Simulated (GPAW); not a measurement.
# Near-edge structure at the Se K edge of Li2Se (Fm-3m), part 3 of 3

Aim: the near-edge shape at the Se K edge of Li2Se (Fm-3m), and what the core hole does to it.

GPAW 26.7.0; X-ray absorption from dipole matrix elements to empty bands, plane-wave PAW LDA.

So far. Step 3 (Spectrum without a core hole, Se atom 1): Main maxima below 30 eV (height): 4.6 eV (1.62), 7.8 eV (1.80), 14.0 eV (1.17) and 23.0 eV (1.01). A K edge sees empty p states on the absorber. Step 5 (Spectrum with FCH, Se atom 1): Main maxima below 30 eV (height): 4.6 eV (1.87), 11.6 eV (1.06) and 21.8 eV (0.84). 

## 8. Spectrum with FCH, Se atom 1

A smaller cell brings the holes closer; here they are 4.2 Å apart.

Changed against the first core-hole run: supercell atoms from 18 to 6; the field's mesh follows (2×2×2 to 3×3×2).

Input file xas.py:

```python
import numpy as np
from ase import Atoms
from ase.parallel import parprint, paropen
from gpaw import GPAW, PW, FermiDirac, Mixer, MixerDif, setup_paths
from gpaw.test import gen
setup_paths.insert(0, '.')
gen('Se', name='fch1s', xcname='LDA', corehole=(1, 0, 1), write_xml=True)
from gpaw.mpi import world
world.barrier()

atoms = Atoms('Se2Li4',
    cell=[[0, -3.0025, -3.0025],
     [0, -3.0025, 3.0025],
     [-6.005, 0, 0]],
    scaled_positions=[[0, 0, 0],
     [0.5, 0.5, 0.5],
     [0.5, 0, 0.25],
     [0, 0.5, 0.75],
     [0.5, 0, 0.75],
     [0, 0.5, 0.25]],
    pbc=True)
atoms.calc = calc = GPAW(legacy_gpaw=True, mode=PW(500), xc='LDA', setups={0: 'fch1s'},
    kpts={'size': (3, 3, 2), 'gamma': True}, occupations=FermiDirac(0.02),
    charge=0, mixer=Mixer(0.1, 5, 50), maxiter=150,
    convergence={'density': 0.0001}, txt='scf.txt')
energy = atoms.get_potential_energy() + calc.get_reference_energy()
ef = calc.get_fermi_level()
out = dict(energy=energy, fermi=ef, forces=atoms.get_forces().tolist())
parprint(f'all-electron energy {energy:.4f} eV, Fermi level {ef:.4f} eV')
ev = np.array([[calc.get_eigenvalues(k, s) for k in range(len(calc.get_ibz_k_points()))] for s in range(calc.get_number_of_spins())])
out['homo'], out['lumo'], out['counts'] = ev[ev < ef].max(), ev[ev > ef].min(), sorted(set((ev < ef).sum((0, 2)).tolist()))
out['filled'] = (ev[:, 0] < ef).sum(1).tolist()

from ase.units import Ha
from gpaw.xas import dipole_matrix_elements
nb = int(calc.get_number_of_electrons() / 2) + 68
top, nb = nb, nb + 8 + nb // 12
nscf = calc.fixed_density(kpts={'size': (3, 3, 2), 'gamma': True}, nbands=nb,
    convergence={'bands': top, 'eigenstates': 1e-5}, maxiter=60, txt='nscf.txt')
cell = atoms.cell.array
ops = [cell.T @ U.T @ np.linalg.inv(cell.T) for U in nscf.wfs.kd.symmetry.op_scc]
filled = [8]  # bands filled in the ground state, by spin
E = np.arange(-6, 34, 0.1)
fwhm = np.interp(E, [4, 25], [2.33, 3.5])
Y, X, zero, highest = 0, 0, 1e9, 1e9
for spin in range(nscf.get_number_of_spins()):
    wfs = nscf.wfs
    A = dipole_matrix_elements(wfs.setups[0])
    eps = np.zeros((wfs.kd.nibzkpts, nb))
    d = np.zeros((3, A.shape[1], wfs.kd.nibzkpts, nb), complex)
    for kpt in wfs.kpt_u:
        if kpt.s == spin and 0 in kpt.P_ani:
            eps[kpt.k] = kpt.eps_n * Ha
            d[:, :, kpt.k] = (kpt.weight * wfs.nspins / 2) ** 0.5 * np.inner(A, kpt.P_ani[0])
    world.sum(eps)
    world.sum(d)
    T = np.einsum('amkn,bmkn->abkn', d, d.conj()).real
    T = sum(np.einsum('ai,ijkn,bj->abkn', R, T, R) for R in ops) / len(ops)
    empty = np.ones_like(eps, bool) & (np.arange(nb) >= filled[spin])
    zero, highest = min(zero, eps[empty].min()), min(highest, eps[:, top - 1].min())
    lines = [(eps, T, empty)] if spin == 0 else lines + [(eps, T, empty)]
for eps, T, empty in lines:
    f = np.einsum('aakn->akn', T).reshape(3, -1)
    x = eps.ravel() - zero
    w = np.interp(x, E, fwhm) / 2.35482
    g = np.exp(-0.5 * ((E[:, None] - x) / w) ** 2) / (w * (2 * np.pi) ** 0.5)
    Y = Y + (f * empty.ravel()) @ g.T
    X = X + (f * ~empty.ravel()) @ g.T
out.update(E=E.round(2).tolist(), xas=Y.tolist(), xes=X.tolist(), zero=zero, valid=highest - zero, nk=len(eps), nb=nb)
for i in range(0, len(E), 10):
    parprint(f'{E[i]:7.2f}', *(f'{v:10.3e}' for v in Y[:, i]))
import json
with paropen('out.json', 'w') as f:
    json.dump(out, f)
```

Launch:

```console
$ OMP_NUM_THREADS=1 mpirun -n 4 gpaw python xas.py
```

Numbers of over 12 decimals in the logs are rounded to 6 here.

The log of the run:

```text
Input parameters:
  convergence: {density: 0.0001}
  kpts: {gamma: True,
         size: (3, 3, 2)}
  maxiter: 150
  mixer: {backend: pulay,
          beta: 0.1,
          method: separate,
          nmaxold: 5,
          weight: 50}
  mode: {ecut: 500.0,
         name: pw}
  occupations: {fixmagmom: False,
                name: fermi-dirac,
                width: 0.02}
  setups: {0: fch1s}

Initialize ...

[...]
*p    :     0.350513
*d    :     0.000000
--------------------------------

Diagonalizing with gridspacing h=0.050

state   all-electron     PAW
-------------------------------
4s:      -1.105925    -1.106630
4p:      -0.649487    -0.650084
*d:                   -0.134651
*f:                   -0.017877
-------------------------------
all-electron energy -120189.5468 eV, Fermi level 3.0268 eV
[...]
32.00  9.832e-08  1.229e-07  1.229e-07
  33.00  1.033e-07  1.170e-07  1.170e-07
[key lines of the parts left out:]
Converged after 16 iterations.
Dipole moment: (-0.000000, -0.000000, -0.000000) |e|*Ang
Free energy:    -37.946868
Fermi level: 3.02681
```

Wall time 9.2 s (4 MPI ranks of Arm Neoverse V2, shared host); peak memory 0.19 GiB; 36 s of CPU time.

These settings depart from the first run's and aren't meant as converged.

Against the first run the r.m.s. difference is 17 %. The highest intensity below 24 eV goes from 4.6 eV (1.87) to 5.0 eV (2.04).

```tsv
E (eV)	first run	this run
-2.0	0.00	0.00
-0.5	0.04	0.04
1.0	0.46	0.24
2.5	1.11	0.71
4.0	1.76	1.71
5.5	1.75	1.90
7.0	1.37	1.23
8.5	0.86	0.94
10.0	0.82	1.04
11.5	1.06	1.45
13.0	0.92	1.00
14.5	0.80	0.67
16.0	0.69	0.62
17.5	0.76	0.69
19.0	0.79	0.88
20.5	0.80	1.02
22.0	0.84	0.89
23.5	0.75	0.76
25.0	0.68	0.64
26.5	0.76	0.64
28.0	0.85	0.73
29.5	0.95	0.95
31.0	1.13	1.19
```

## 9. Spectrum with FCH, Se atom 1

Another set-up is tried: mixing parameter to 0.9 and limit of SCF steps to 100.

Changes to xas.py since step 8:

```diff
@@ -10,16 +10,28 @@
 
-atoms = Atoms('Se2Li4',
-    cell=[[0, -3.0025, -3.0025],
-     [0, -3.0025, 3.0025],
-     [-6.005, 0, 0]],
+atoms = Atoms('Se6Li12',
+    cell=[[3.0025, 6.005, 3.0025],
+     [6.005, -3.0025, -3.0025],
+     [3.0025, 3.0025, -6.005]],
     scaled_positions=[[0, 0, 0],
+     [0.5, 0.16666667, 0.16666667],
+     [0, 0.33333333, 0.33333333],
      [0.5, 0.5, 0.5],
-     [0.5, 0, 0.25],
-     [0, 0.5, 0.75],
-     [0.5, 0, 0.75],
-     [0, 0.5, 0.25]],
+     [0, 0.66666667, 0.66666667],
+     [0.5, 0.83333333, 0.83333333],
+     [0.125, 0.375, 0.625],
+     [0.625, 0.54166667, 0.79166667],
+     [0.125, 0.70833333, 0.95833333],
+     [0.625, 0.875, 0.125],
+     [0.125, 0.04166667, 0.29166667],
+     [0.625, 0.20833333, 0.45833333],
+     [0.375, 0.125, 0.875],
+     [0.875, 0.29166667, 0.04166667],
+     [0.375, 0.45833333, 0.20833333],
+     [0.875, 0.625, 0.375],
+     [0.375, 0.79166667, 0.54166667],
+     [0.875, 0.95833333, 0.70833333]],
     pbc=True)
 atoms.calc = calc = GPAW(legacy_gpaw=True, mode=PW(500), xc='LDA', setups={0: 'fch1s'},
-    kpts={'size': (3, 3, 2), 'gamma': True}, occupations=FermiDirac(0.02),
-    charge=0, mixer=Mixer(0.1, 5, 50), maxiter=150,
+    kpts={'size': (2, 2, 2), 'gamma': True}, occupations=FermiDirac(0.02),
+    charge=0, mixer=Mixer(0.9, 5, 50), maxiter=100,
     convergence={'density': 0.0001}, txt='scf.txt')
@@ -35,5 +47,5 @@
 from gpaw.xas import dipole_matrix_elements
-nb = int(calc.get_number_of_electrons() / 2) + 68
+nb = int(calc.get_number_of_electrons() / 2) + 196
 top, nb = nb, nb + 8 + nb // 12
-nscf = calc.fixed_density(kpts={'size': (3, 3, 2), 'gamma': True}, nbands=nb,
+nscf = calc.fixed_density(kpts={'size': (2, 2, 2), 'gamma': True}, nbands=nb,
     convergence={'bands': top, 'eigenstates': 1e-5}, maxiter=60, txt='nscf.txt')
@@ -41,3 +53,3 @@
 ops = [cell.T @ U.T @ np.linalg.inv(cell.T) for U in nscf.wfs.kd.symmetry.op_scc]
-filled = [8]  # bands filled in the ground state, by spin
+filled = [24]  # bands filled in the ground state, by spin
 E = np.arange(-6, 34, 0.1)
```

The log of the run:

```text
Input parameters:
  convergence: {density: 0.0001}
  kpts: {gamma: True,
         size: (2, 2, 2)}
  maxiter: 100
  mixer: {backend: pulay,
          beta: 0.9,
          method: separate,
          nmaxold: 5,
          weight: 50}
  mode: {ecut: 500.0,
         name: pw}
  occupations: {fixmagmom: False,
                name: fermi-dirac,
                width: 0.02}
  setups: {0: fch1s}

Initialize ...

[...]
*p    :     0.350513
*d    :     0.000000
--------------------------------

Diagonalizing with gridspacing h=0.050

state   all-electron     PAW
-------------------------------
4s:      -1.105925    -1.106630
4p:      -0.649487    -0.650084
*d:                   -0.134651
*f:                   -0.017877
-------------------------------
all-electron energy -385903.0896 eV, Fermi level 2.9090 eV
[...]
32.00  1.140e-07  1.097e-07  1.140e-07
  33.00  1.052e-07  1.148e-07  1.052e-07
[key lines of the parts left out:]
Converged after 14 iterations.
Dipole moment: (0.000000, -0.000000, -0.000000) |e|*Ang
Free energy:    -85.924770
Fermi level: 2.90897
```

Wall time 1.7 min (4 MPI ranks); peak memory 0.39 GiB; 6.8 min of CPU time.

The risk here was that the mixing parameter is far too large, yet the run reaches the same energy as before to within 5 meV: the setting changed the path, not the result.

The scaled spectrum changes by 0 % r.m.s. The highest intensity below 24 eV stays at 4.6 eV.

## 10. With and without the hole

Both curves are counted from their own zero, so only the shift of weight within the empty states shows.

```tsv
E (eV)	no hole	FCH
-2.0	0.00	0.00
-1.0	0.01	0.01
0.0	0.08	0.10
1.0	0.26	0.46
2.0	0.50	0.92
3.0	0.90	1.32
4.0	1.50	1.76
5.0	1.53	1.85
6.0	1.20	1.62
7.0	1.52	1.37
8.0	1.79	1.03
9.0	1.35	0.75
10.0	0.91	0.82
11.0	0.84	1.03
12.0	0.94	1.04
13.0	1.09	0.92
14.0	1.17	0.84
15.0	1.04	0.75
16.0	0.82	0.69
17.0	0.76	0.73
18.0	0.73	0.79
19.0	0.65	0.79
20.0	0.64	0.78
21.0	0.76	0.82
22.0	0.93	0.84
23.0	1.01	0.79
24.0	0.91	0.71
25.0	0.69	0.68
26.0	0.51	0.72
27.0	0.43	0.80
28.0	0.47	0.85
29.0	0.68	0.91
30.0	1.02	1.00
31.0	1.31	1.13
```

With each curve scaled to its own mean, the area from −2 to 6 eV with the hole is 7.2 against 5.4, and the centre of weight from −1 to 20 eV moves by -0.6 eV: the hole pulls the absorber's empty states down.

## 11. Summary of results

```json
{"absorber and edge": "Se K, atom 1 of the ground-state input (counted from 1)", "surroundings": "8 Li at 2.60 Å (cubic, site symmetry m-3m)", "highest intensity below 24 eV": "4.6 eV above the zero, height 1.87"}
```

What this shows: The Se K edge of atom 1, with 8 Li at 2.60 Å (cubic, site symmetry m-3m), has its highest intensity of the first 24 eV at 4.6 eV above the zero, 1.9 times the mean level of the first 20 eV (Gaussian full width 2.33 eV up to 4 eV, rising linearly to 3.5 eV at 25 eV). With each curve scaled to its own mean, the area from −2 to 6 eV with the hole is 7.2 against 5.4, and the centre of weight from −1 to 20 eV moves by -0.6 eV: the hole pulls the absorber's empty states down. A cell with holes 4.2 Å apart changes the curve by 17 % r.m.s. (16 % after the best shift). The script folds with a Gaussian, whereas the core hole's own line is a Lorentzian, so the onset is too steep and the first peak too high. The mesh is coarse (0.52 Å⁻¹ between points), so small maxima may be mesh ripples. The structure is a published determination, not relaxed.

[Banner, clock and machine lines of the logs are left out without a mark of their own.]

[Logs are printed without paths, hosts, clocks, repeated set-up lines and the standing remarks that a program may print on its own settings, such as how far it seeks lower states.]

[Hosts, paths, dates, database ids (printed as entryN), source tags and the programs' standing remarks are cut or masked in the printed files.]

[Lists of maxima count a maximum above −3 eV only where it reaches 4 % of the highest in the window and stands out from its surroundings by 2 % of it (1.5 % where it reaches 55 %); shoulders and weaker maxima are passed over, and of the rest the first, up to two pre-edge ones and the few strongest are named.]
